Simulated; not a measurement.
The system is GdTl3, space group Pm-3m.

```yaml
crystal:
  lattice:
    - [9.38000, 0.00000, 0.00000]
    - [4.69000, 4.69000, 0.00000]
    - [4.69000, 0.00000, 4.69000]
  atoms:
    - { symbol: Gd, position: [0.00000, 0.00000, 0.00000] }
    - { symbol: Gd, position: [0.50000, 0.00000, 0.00000] }
    - { symbol: Tl, position: [0.50000, 0.50000, 0.50000] }
    - { symbol: Tl, position: [0.00000, 0.50000, 0.50000] }
    - { symbol: Tl, position: [0.00000, 0.00000, 0.50000] }
    - { symbol: Tl, position: [0.50000, 0.00000, 0.50000] }
    - { symbol: Tl, position: [0.00000, 0.50000, 0.00000] }
    - { symbol: Tl, position: [0.50000, 0.50000, 0.00000] }
```

Computed with an electronic-structure code: PBEsol with U = 6 eV on Gd f; plane-wave spin-polarised DFT, collinear, default PAW files, self-consistent single point. Run with cutoff 420 eV, 4×8×8 k-mesh, Fermi-Dirac occupations, smearing width 0.1 eV, search for lower states off, initial order antiferro q=(1/2,1/2,1/2) +-, supercell matrix ([2, 0, 0], [1, 1, 0], [1, 0, 1]), start orbitals atoms, PAW set soft 2, starting moments 7 -7 0 0 0 0 0 0 μB. Functional: PBEsol with U = 6 eV on Gd f. The cell is a database entry; whether it is the phase that this substance takes at low temperature was not checked, so the results belong to this structure alone. The program's own search for lower states was off in the run that this rests on. The 4f shell is half filled, so it carries no orbital moment to first order.

Predict the site moment.

By Hund's rule a half-filled 4f shell holds seven parallel spins, so Gd carries about 7 μB. Opposed moments of equal size cancel, so the cell has no net moment. Symmetry leaves 2 kinds of site among the 8 atoms, and equivalent atoms carry values of equal size. Of the site moment by atom, the largest in size is 7.18 μB, on Gd1.

Site moment by atom:

```csv
atom,site moment (μB)
Gd1,7.18
Gd2,-7.18
Tl3,0.00
Tl4,0.00
Tl5,0.00
Tl6,0.00
Tl7,0.00
Tl8,0.00
```

The run (SCF, PBEsol+U, spin-polarised, GdTl3, 8 atoms, k-mesh 4×8×8, cutoff 420 eV) took 8.5 s on 4 threads of Arm Neoverse V2, shared host.

[Logs and program files are shortened in this print: banners, set-up blocks, solver, clock and traceback lines can be left out without a mark of their own.]

[Logs are printed without paths, hosts, clocks, repeated set-up lines and the standing remarks that a program may print on its own settings, such as how far it seeks lower states.]

[Hosts, paths, dates, database ids (printed as entryN), source tags and the programs' standing remarks are cut or masked in the printed files.]

[Where a cell is said to come from a database of computed structures, the database is the Materials Project.]
